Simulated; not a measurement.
# The complex V_Na-V_Cl in NaCl (Fm-3m) at charge 0

One charge state (0) of a complex in NaCl (Fm-3m), run in a cell of 54 host atoms with 1 Na and 1 Cl taken out.

Calculated with an electronic-structure code; plane-wave PAW DFT, PBEsol; relaxation and single points of a defect supercell.

### Step 1. The structure

The cell holds 52 atoms: 26 Na and 26 Cl. Its edges and angles: a = 11.883 Å, b = 11.883 Å, c = 11.883 Å, α = 60.0°, β = 60.0°, γ = 60.0°. It derives from NaCl (space group Fm-3m). Nearest the centre at fractional (0.583, 0.583, 0.417): Na32 at 3.13 Å, Na44 at 3.13 Å, Na34 at 3.13 Å, Cl31 at 3.13 Å, Na46 at 3.13 Å, Cl43 at 3.13 Å, Cl33 at 3.13 Å, Cl45 at 3.13 Å.

Structure file:

```xyz
52
Lattice="0.0000 8.4029 8.4029 8.4029 0.0000 8.4029 8.4029 8.4029 0.0000" Properties=species:S:1:pos:R:3 pbc="T T T"
Na    0.0000    0.0000    0.0000
Cl    2.8010    2.8010    2.8010
Na    2.8010    2.8010    0.0000
Cl    5.6019    5.6019    2.8010
Na    5.6019    5.6019    0.0000
Cl    8.4029    8.4029    2.8010
Na    2.8010    0.0000    2.8010
Cl    5.6019    2.8010    5.6019
Na    5.6019    2.8010    2.8010
Cl    8.4029    5.6019    5.6019
Na    8.4029    5.6019    2.8010
Cl   11.2038    8.4029    5.6019
Na    5.6019    0.0000    5.6019
Cl    8.4029    2.8010    8.4029
Na    8.4029    2.8010    5.6019
Cl   11.2038    5.6019    8.4029
Na   11.2038    5.6019    5.6019
Cl   14.0048    8.4029    8.4029
Na    0.0000    2.8010    2.8010
Cl    2.8010    5.6019    5.6019
Na    2.8010    5.6019    2.8010
Cl    5.6019    8.4029    5.6019
Na    5.6019    8.4029    2.8010
Cl    8.4029   11.2038    5.6019
Na    2.8010    2.8010    5.6019
Cl    5.6019    5.6019    8.4029
Na    5.6019    5.6019    5.6019
Na    8.4029    8.4029    5.6019
Cl   11.2038   11.2038    8.4029
Na    5.6019    2.8010    8.4029
Cl    8.4029    5.6019   11.2038
Na    8.4029    5.6019    8.4029
Cl   11.2038    8.4029   11.2038
Na   11.2038    8.4029    8.4029
Cl   14.0048   11.2038   11.2038
Na    0.0000    5.6019    5.6019
Cl    2.8010    8.4029    8.4029
Na    2.8010    8.4029    5.6019
Cl    5.6019   11.2038    8.4029
Na    5.6019   11.2038    5.6019
Cl    8.4029   14.0048    8.4029
Na    2.8010    5.6019    8.4029
Cl    5.6019    8.4029   11.2038
Na    5.6019    8.4029    8.4029
Cl    8.4029   11.2038   11.2038
Na    8.4029   11.2038    8.4029
Cl   11.2038   14.0048   11.2038
Na    5.6019    5.6019   11.2038
Cl    8.4029    8.4029   14.0048
Cl   11.2038   11.2038   14.0048
Na   11.2038   11.2038   11.2038
Cl   14.0048   14.0048   14.0048
```

Known beforehand: the electronic dielectric constant, 2.56, and the static one, 6.02, from a response run on this crystal (DFPT, PBEsol) at that run's own cell.

The cell's shortest repeat is 11.9 Å.

The run is spin-polarised, with the moment locked to 2 μB.

### Step 2. Relaxation, PBEsol

Random displacements of about 0.05 Å break the site symmetry at the start, so that the relaxation can reach a distorted minimum if there is one. Forces are taken at one point at (¼, ¼, ¼). The moment is locked at 2 μB to get this spin state; other moments, where tried, are runs of their own.

q0_M2.relax/input.yaml

```yaml
crystal:
  lattice:
    - [0.0, 2.80096063, 2.80096063]
    - [2.80096063, 0.0, 2.80096063]
    - [2.80096063, 2.80096063, 0.0]
  atoms:
    - { symbol: Na, position: [0.0, 0.0, 0.0] }
    - { symbol: Cl, position: [0.5, 0.5, 0.5] }
  supercell: [3, 3, 3]
  defects: [{ vacancy: 50 }, { vacancy: 27 }]
basis:
  ecutwfc: 420
  xc_grid: 2
hamiltonian:
  xc: pbesol
  pseudopotentials: { kind: paw, paw: { folder: soft_1 }, xc_functional: pbe }
kpoints:
  mp_grid: { grid: [1, 1, 1], shift: [0.25, 0.25, 0.25] }
magnetization:
  spin_polarized: true
  initial_magnetization: 2
  spin_locking: { lock_magnetization: hard }
scf:
  occupations: { method: fixed }
  max_iter: 100
output:
  forces: true
  charged_corrections:
    epsilon: 2.56
    static_epsilon: 6.02
    defect_position: [0.583333, 0.583333, 0.416667]
relax:
  f_tol: 0.02
  max_steps: 80
  random_displacement: { amplitude: 0.05, seed: 605 }
checkpoint:
  write: "../q0_M2.relax.run"
  compress: false
  write_wavefunctions: true
  write_every: 100000
```

On the command line:

```bash
$ dft run input.yaml --threads 4 --pin off --max-ram 7536MiB --backend cpu --events-out ev --progress --plain --runs-dir out
```

Numbers of over 12 decimals in the logs are rounded to 6 here.

What it wrote:

```text
[... repeated set-up lines and file paths are left out, and long positions are rounded to six places ...]
Engine: dft, aarch64-unknown-linux-gnu
Pseudopotentials: kind: paw
Pseudopotential: Na, paw, valence charge 9, recommended cutoff 420 eV (normal), soft_1/Na.paw
Pseudopotential: Cl, paw, valence charge 7, recommended cutoff 420 eV (normal), soft_1/Cl.paw
Functional definition: PBEsol
  exchange = pbesol_x
  correlation = pbesol_c
Crystal: 52 atoms, lattice volume = 1186.628 Å³
Basis set: ecut = 420 eV, 23289 PW (Γ), exchange–correlation on 160×160×160 points (8 copies of the dense FFT grid, shifted against one another)
Bands: 261, of which v1, the nominal top of the filled ones, is band 208 counted from 1 (207 counted from 0)
Symmetry: 1 space group operations
k-points: 1
Non-local potential: Na, projectors of the file, l = 0: 3, l = 1: 2, l = 2: 1
Non-local potential: Cl, projectors of the file, l = 0: 2, l = 1: 2, l = 2: 1
PAW form: soft (Blöchl's): semilocal exchange-correlation on the pseudo side does not see the compensation charge
PAW frozen core: Na, regenerated for the run's functional, and the local potential with it (the file was generated under x = pbe(κ = 0.804, μ = 0.219515), c = pbe(β = 0.066725))
PAW frozen core: Cl, regenerated for the run's functional, and the local potential with it (the file was generated under x = pbe(κ = 0.804, μ = 0.219515), c = pbe(β = 0.066725))
PAW one-centre angular grid: Na, 110 points (default); XC on 64 Gauss nodes
PAW one-centre angular grid: Cl, 110 points (default); XC on 64 Gauss nodes
Initial density: superposition of atomic densities (chi_scale 0.1, normalization cell, long waves kept (reshape's long-wave potential 0.24 eV rms))
Starting moments: Σ|m| = 2 μB on 52 of 52 sites
Initial wavefunctions: pseudopotential atomic-orbital guess
Functional: x = pbesol(κ = 0.804, μ = 0.123457), c = pbesol(β = 0.046)
SCF iter   1: F=—  HF=-66068.968927 eV  |F-HF|=—  |Δ(HF+E_count)|=         —  Δρ=3.99e-2 (↑3.42e-2 ↓3.99e-2)  dr2=5.96e1  dr2_m=2.82e-1  M=2.000 μB ∫|m|=2.015 μB  β_m=0.30  ethr=3.10e-3  ⟨swp⟩=5.0  Hψ=1450  notcnv=0  defer=98
preconditioner: auto → Resta (q_TF=auto, 2.291 Å⁻¹)  ε∞=3.6  [insulator: Δε(μ)=0.177 eV  Ē_g=8.365 eV  n_scr=258 (ndim 8)  ℏωp=13.5 eV  f_vac=0.016  ε∞_Penn≈3.6]
spin=Collinear: Resta preconditioning applied to the charge; magnetization (m = ρ↑ − ρ↓) channel mixes plain (no charge-response kernel on spin).
SCF iter   2: F=—  HF=-66052.151406 eV  |F-HF|=—  |Δ(HF+E_count)|=    1.68e1  Δρ=2.41e-2 (↑1.98e-2 ↓2.41e-2)  dr2=2.41e1  dr2_m=1.62e-1  M=2.000 μB ∫|m|=2.026 μB  β_m=0.50  ethr=3.10e-3  ⟨swp⟩=3.0  Hψ=931  notcnv=0  defer=102
SCF iter   3: F=—  HF=-66043.452636 eV  |F-HF|=—  |Δ(HF+E_count)|=    8.70e0  Δρ=1.51e-2 (↑5.51e-3 ↓1.51e-2)  dr2=9.16e0  dr2_m=4.39e-1  M=2.000 μB ∫|m|=2.059 μB  β_m=0.45  ethr=3.10e-3  ⟨swp⟩=3.0  Hψ=1009  notcnv=0  defer=101
[...]
SCF iter   7: F=—  HF=-66041.501566 eV  |F-HF|=—  |Δ(HF+E_count)|=   1.54e-1  Δρ=6.68e-3 (↑7.46e-4 ↓6.68e-3)  dr2=1.50e0  dr2_m=1.11e-1  M=2.000 μB ∫|m|=2.041 μB  β_m=0.50  ethr=4.87e-4  ⟨swp⟩=1.5  Hψ=491  notcnv=0  defer=102
SCF iter   8: F=—  HF=-66041.452666 eV  |F-HF|=—  |Δ(HF+E_count)|=   4.89e-2  Δρ=6.00e-3 (↑4.21e-4 ↓6.00e-3)  dr2=1.05e0  dr2_m=9.66e-2  M=2.000 μB ∫|m|=2.023 μB  β_m=0.42  ethr=3.61e-4  ⟨swp⟩=2.5  Hψ=428  notcnv=0  defer=102
SCF iter   9: F=—  HF=-66041.423728 eV  |F-HF|=—  |Δ(HF+E_count)|=   2.89e-2  Δρ=5.37e-3 (↑3.98e-4 ↓5.37e-3)  dr2=8.22e-1  dr2_m=7.84e-2  M=2.000 μB ∫|m|=2.019 μB  β_m=0.71  ethr=2.52e-4  ⟨swp⟩=1.0  Hψ=492  notcnv=0  defer=102
SCF iter  10: F=—  HF=-66041.361950 eV  |F-HF|=—  |Δ(HF+E_count)|=   6.18e-2  Δρ=3.93e-3 (↑3.89e-4 ↓3.93e-3)  dr2=4.51e-1  dr2_m=4.10e-2  M=2.000 μB ∫|m|=2.019 μB  β_m=0.61  ethr=1.98e-4  ⟨swp⟩=3.0  Hψ=517  notcnv=0  defer=102
[...]
SCF iter  91: F=—  HF=-66041.349365 eV  |F-HF|=—  |Δ(HF+E_count)|=   4.86e-5  Δρ=1.54e-3 (↑4.45e-6 ↓1.54e-3)  dr2=6.04e-2  dr2_m=6.46e-3  M=2.000 μB ∫|m|=2.009 μB  β_m=0.00  ethr=3.89e-6  ⟨swp⟩=1.0  Hψ=424  notcnv=0  defer=98
SCF iter  92: F=—  HF=-66041.349527 eV  |F-HF|=—  |Δ(HF+E_count)|=   1.62e-4  Δρ=3.60e-3 (↑6.22e-6 ↓3.60e-3)  dr2=3.81e-1  dr2_m=3.52e-2  M=2.000 μB ∫|m|=2.011 μB  β_m=0.00  ethr=3.89e-6  ⟨swp⟩=1.0  Hψ=424  notcnv=0  defer=98  recentre
SCF iter  93: F=—  HF=-66041.349353 eV  |F-HF|=—  |Δ(HF+E_count)|=   1.75e-4  Δρ=1.11e-3 (↑4.45e-6 ↓1.11e-3)  dr2=3.34e-2  dr2_m=3.38e-3  M=2.000 μB ∫|m|=2.009 μB  β_m=0.00  ethr=3.89e-6  ⟨swp⟩=1.0  Hψ=424  notcnv=0  defer=98
SCF iter  94: F=—  HF=-66041.349391 eV  |F-HF|=—  |Δ(HF+E_count)|=   3.86e-5  Δρ=3.47e-3 (↑4.68e-6 ↓3.47e-3)  dr2=3.49e-1  dr2_m=3.27e-2  M=2.000 μB ∫|m|=2.010 μB  β_m=0.00  ethr=3.89e-6  ⟨swp⟩=1.0  Hψ=424  notcnv=0  defer=98  recentre
SCF iter  95: F=—  HF=-66041.349383 eV  |F-HF|=—  |Δ(HF+E_count)|=   8.40e-6  Δρ=1.41e-3 (↑4.32e-6 ↓1.41e-3)  dr2=5.77e-2  dr2_m=5.43e-3  M=2.000 μB ∫|m|=2.008 μB  β_m=0.00  ethr=3.89e-6  ⟨swp⟩=1.0  Hψ=424  notcnv=0  defer=98
SCF iter  96: F=—  HF=-66041.349508 eV  |F-HF|=—  |Δ(HF+E_count)|=   1.25e-4  Δρ=1.45e-3 (↑3.16e-6 ↓1.45e-3)  dr2=6.07e-2  dr2_m=5.70e-3  M=2.000 μB ∫|m|=2.008 μB  β_m=0.00  ethr=3.89e-6  ⟨swp⟩=1.0  Hψ=424  notcnv=0  defer=98
SCF iter  97: F=—  HF=-66041.349590 eV  |F-HF|=—  |Δ(HF+E_count)|=   8.18e-5  Δρ=1.44e-3 (↑4.17e-6 ↓1.44e-3)  dr2=6.03e-2  dr2_m=5.67e-3  M=2.000 μB ∫|m|=2.008 μB  β_m=0.00  ethr=3.89e-6  ⟨swp⟩=1.0  Hψ=424  notcnv=0  defer=98
SCF iter  98: F=—  HF=-66041.350386 eV  |F-HF|=—  |Δ(HF+E_count)|=   7.96e-4  Δρ=1.45e-3 (↑3.61e-6 ↓1.45e-3)  dr2=6.08e-2  dr2_m=5.71e-3  M=2.000 μB ∫|m|=2.008 μB  β_m=0.00  ethr=3.89e-6  ⟨swp⟩=1.0  Hψ=954  notcnv=0
SCF iter  99: F=—  HF=-66041.350385 eV  |F-HF|=—  |Δ(HF+E_count)|=   7.19e-7  Δρ=1.45e-3 (↑3.71e-6 ↓1.45e-3)  dr2=6.08e-2  dr2_m=5.70e-3  M=2.000 μB ∫|m|=2.008 μB  β_m=0.00  ethr=3.89e-6  ⟨swp⟩=1.0  Hψ=954  notcnv=0
SCF iter 100: F=—  HF=-66041.350440 eV  |F-HF|=—  |Δ(HF+E_count)|=   5.44e-5  Δρ=1.46e-3 (↑4.47e-6 ↓1.46e-3)  dr2=6.17e-2  dr2_m=5.77e-3  M=2.000 μB ∫|m|=2.008 μB  β_m=0.00  ethr=3.89e-6  ⟨swp⟩=1.0  Hψ=954  notcnv=0
Error: did not converge after 100 iterations: dr2 = 6.17e-2 (threshold 1.00e-5), under the density mixer `msr1`, which `scf.mixing.algorithm: auto` chose by the deck's other keys (a typed `msr1` with `scf.mixing.negative_modes: turned` turns such directions [...]
```

Wall time 2.8 min (4 threads of Arm Neoverse V2, shared host); peak memory 2.8 GiB.

The column dr2 measures how far the density is from self-consistency, as an energy; F and HF (Harris–Foulkes) agree once it is small.

Residual by cycle:

cycle, log10 residual and a bar from the least value:
```
        1        1.8 ##############################
       10       -0.3 ##########
       19       -0.8 #####
       28       -0.5 ########
       37       -1.4 
       46       -0.9 #####
       55       -0.5 ########
       64       -1.3 #
       73       -0.8 #####
       82       -0.8 #####
       91       -1.2 ##
      100       -1.2 ##
```

No converged result was reached; the numbers in the log don't describe the system.

After 100 cycles the residual stands at 0.062, against 0.053 at cycle 51 and a least value of 0.016. The cap of 100 cycles in the input ended the loop.

The program's message: “Error: did not converge after 100 iterations: dr2 = 6.17e-2 (threshold 1.00e-5), under the density mixer `msr1`, which `scf.mixing.algorithm: auto` chose by the deck's other keys (a typed `msr1` with …”

### Step 3. Geometry

Random displacements of about 0.05 Å break the site symmetry at the start, so that the relaxation can reach a distorted minimum if there is one. Forces are taken at one point at (¼, ¼, ¼). The moment is locked at 2 μB to get this spin state; other moments, where tried, are runs of their own.

The mend: a small smearing, so that levels that cross can share an electron.

q0_M2.relax_smeared/input.yaml, as its differences from q0_M2.relax/input.yaml of step 2:

```diff
@@ -23,3 +23,3 @@
 scf:
-  occupations: { method: fixed }
+  occupations: { method: fermi_dirac, width: 0.01 }
   max_iter: 100
@@ -36,3 +36,3 @@
 checkpoint:
-  write: "../q0_M2.relax.run"
+  write: "../q0_M2.relax_smeared.run"
   compress: false
```

What it wrote:

```text
[...]
Crystal: 52 atoms, lattice volume = 1186.628 Å³
Basis set: ecut = 420 eV, 23289 PW (Γ), exchange–correlation on 160×160×160 points (8 copies of the dense FFT grid, shifted against one another)
Bands: 261, of which v1, the nominal top of the filled ones, is band 208 counted from 1 (207 counted from 0)
Symmetry: 1 space group operations
k-points: 1
[...]
Starting moments: Σ|m| = 2 μB on 52 of 52 sites
[...]
SCF iter   1: F=—  HF=-66068.969415 eV  |F-HF|=—  |Δ(HF+E_count)|=         —  Δρ=3.99e-2 (↑3.42e-2 ↓3.99e-2)  dr2=5.96e1  dr2_m=2.82e-1  M=2.000 μB ∫|m|=2.015 μB  β_m=0.30  ethr=3.10e-3  ⟨swp⟩=6.0  Hψ=1914  notcnv=0  defer=72
[...]
SCF iter  21: F=-66041.367287 eV  HF=-66041.367288 eV  |F-HF|=2.28e-7  |Δ(HF+E_count)|=   5.02e-7  Δρ=3.57e-6 (↑1.49e-6 ↓3.57e-6)  dr2=4.66e-7  dr2_m=3.06e-8  M=2.000 μB ∫|m|=2.004 μB  ethr=2.40e-9  ⟨swp⟩=2.0  Hψ=1089  notcnv=0
SCF 1 converged in 21 iterations: F = -66041.367287 eV  dr2 = 4.66e-7
[...]
relax step   1: F+E_penalty+E_count = -66041.36728733 eV  Δ(F+E_penalty+E_count) = +0.000e0 eV  max|allowed force component| = 2.097e-1 eV/Å  Δτ_max = 0.0000 Å  (21 SCF iters, dr2 threshold 1.00e-5 eV, accepted)
[... the SCF cycles and remarks between the steps are left out from here to the last step ...]
relax step   2: F+E_penalty+E_count = -66041.56463803 eV  Δ(F+E_penalty+E_count) = -1.974e-1 eV  max|allowed force component| = 9.427e-2 eV/Å  Δτ_max = 0.1209 Å  (17 SCF iters, dr2 threshold 2.75e-6 eV, accepted)
relax step   3: F+E_penalty+E_count = -66041.59823933 eV  Δ(F+E_penalty+E_count) = -3.360e-2 eV  max|allowed force component| = 9.660e-3 eV/Å  Δτ_max = 0.0526 Å  (18 SCF iters, dr2 threshold 5.55e-7 eV, accepted)
iter 1 solved again at ethr=7.01e-12 eV; its pass at ethr=3.10e-3 eV (dr2=2.91e-8 eV) is discarded
[...]
SCF iter   4: F=-66041.598239 eV  HF=-66041.598239 eV  |F-HF|=3.71e-9  |Δ(HF+E_count)|=  7.57e-10  Δρ=3.47e-7 (↑1.08e-7 ↓3.47e-7)  dr2=6.12e-9  dr2_m=2.79e-10  M=2.000 μB ∫|m|=2.004 μB  ethr=3.93e-12  ⟨swp⟩=1.0  Hψ=957  notcnv=0
SCF 4 converged in 4 iterations: F = -66041.598239 eV  dr2 = 6.12e-9
relax step   4: F+E_penalty+E_count = -66041.59823935 eV  Δ(F+E_penalty+E_count) = -1.598e-8 eV  max|allowed force component| = 9.687e-3 eV/Å  Δτ_max = 0.0000 Å  (4 SCF iters, accepted)
NSCF: frozen V_eff on 1 k-points
the band table was solved once a step of the walk had ended and its energy, with any forces and stress, was formed, with the checks that follow a solve (2461 applications of the Hamiltonian). They found nothing against the state; [...]
SCF converged after 4 iterations
Magnetization: 2.0000 μB (209.0000 up, 207.0000 down)
Absolute magnetization: 2.0050 μB (∫|ρ↑−ρ↓|, with the PAW one-centre terms)
[...]
Per-site moments (μB) at R_I (Å): [(0.00120833, 1.125232), (0.038196, 1.155221), (0.00195126, 1.153123), [... 49 left out ...]
Free energy (F): -66041.598239 eV
[...]
Internal energy: -66041.581054 eV  (E = F + TS)
E sigma→0 (E₀):  -66041.589647 eV
Entropy (-TS):   -0.017185 eV (-0.330 meV/atom)
Fermi energy:    2.962080 (↑ 5.760974, ↓ 0.832282) eV
[...]
--- Forces (eV/Å), atoms counted from 1 ---
  atom   1  Na    -0.00190253     0.00022270     0.00959890
  atom   2  Cl     0.00126537     0.00433642    -0.00061225
  [... 23 atoms left out ...]
  atom  26  Cl     0.00065661     0.00078235    -0.00508174
  [... 4 atoms left out ...]
  atom  31  Cl     0.00128331    -0.00322825     0.00218553
  atom  32  Na     0.00114029    -0.00002087     0.00336200
  atom  33  Cl     0.00608311     0.00011677     0.00548464
  atom  34  Na    -0.00822568    -0.00094075     0.00084810
  [... 8 atoms left out ...]
  atom  43  Cl    -0.00336883    -0.00021185    -0.00107559
  atom  44  Na     0.00433561    -0.00070391     0.00731950
  atom  45  Cl    -0.00116641     0.00023006     0.00421753
  atom  46  Na     0.00113672    -0.00917977    -0.00212446
  [... 1 atom left out ...]
  atom  48  Na     0.00416531     0.00562711     0.00050315
  [... 4 atoms left out ...]
  max |Σ_I F_I| component: 7.18e-6 eV/Å
--- Band table (eV) ---
[...]
--- Relaxed structure (4 steps of the walk, 4 accepted, 0 SCFs on fresh bases) ---
  F+E_penalty+E_count = -66041.59823935 eV   max|allowed force component| = 9.687e-3 eV/Å
  atoms:
    - { symbol: Na, position: [0.001411, 0.002535, -0.001777] }
    - { symbol: Cl, position: [0.165625, 0.166945, 0.167120] }
    [... 23 atoms left out ...]
    - { symbol: Cl, position: [0.499047, 0.500060, 0.166082] }
    [... 4 atoms left out ...]
    - { symbol: Cl, position: [0.493258, 0.837620, 0.162507] }
    - { symbol: Na, position: [0.336822, 0.665284, 0.334981] }
    - { symbol: Cl, position: [0.493663, 0.837276, 0.505335] }
    - { symbol: Na, position: [0.336426, 0.664906, 0.662036] }
    [... 8 atoms left out ...]
    - { symbol: Cl, position: [0.836753, 0.494394, 0.162515] }
    - { symbol: Na, position: [0.664447, 0.337468, 0.334882] }
    - { symbol: Cl, position: [0.836860, 0.494290, 0.505893] }
    - { symbol: Na, position: [0.664261, 0.337362, 0.662106] }
    [... 1 atom left out ...]
    - { symbol: Na, position: [0.665573, 0.666635, 0.003239] }
    [... 4 atoms left out ...]
```

Run time: 3 min. Hardware: 4 threads; peak memory 3.2 GiB.

Relaxation path:

```
step  energy less that of the first step (eV)  largest force component (eV/Å)
   1                                   0.0000                          0.2097
   2                                  -0.1974                          0.0943
   3                                  -0.2310                          0.0097
   4                                  -0.2310                          0.0097
```

The atoms that moved most (Å, from the sites as typed, ahead of the random displacement, the mean shift of all atoms taken out):

```
atom      dx      dy      dz  length
Cl49  -0.003   0.002   0.110   0.110
Cl45   0.002   0.087  -0.014   0.089
Cl31   0.002  -0.083  -0.017   0.085
Cl43  -0.081   0.002  -0.014   0.083
Cl33   0.079   0.000  -0.016   0.080
Na36   0.000   0.032  -0.047   0.057
Na32   0.003   0.051   0.022   0.056
Na34  -0.053  -0.005   0.015   0.055
```

The largest force component ends at 0.0097 eV/Å, within the tolerance of 0.02 eV/Å. The energy fell by 0.23 eV, counted from the randomly displaced start.

The atoms nearest to the centre after the run:

```
atom  distance (Å)
Na46         3.073
Na34         3.079
Na44         3.082
Na32         3.085
Cl33         3.193
Cl45         3.195
Cl43         3.197
Cl31         3.205
```

[end of part 1 of 2]

[Logs are printed without paths, hosts, clocks, repeated set-up lines and the standing remarks that a program may print on its own settings, such as how far it seeks lower states.]

[Hosts, paths, dates, database ids (printed as entryN), source tags and the programs' standing remarks are cut or masked in the printed files.]

[A defect's name tells the site on which it was built; relaxed atoms can leave that site.]

[For some hosts the program warned that the k-mesh of the response run may be too coarse for force constants and the static dielectric constant; such warnings are not shown here.]
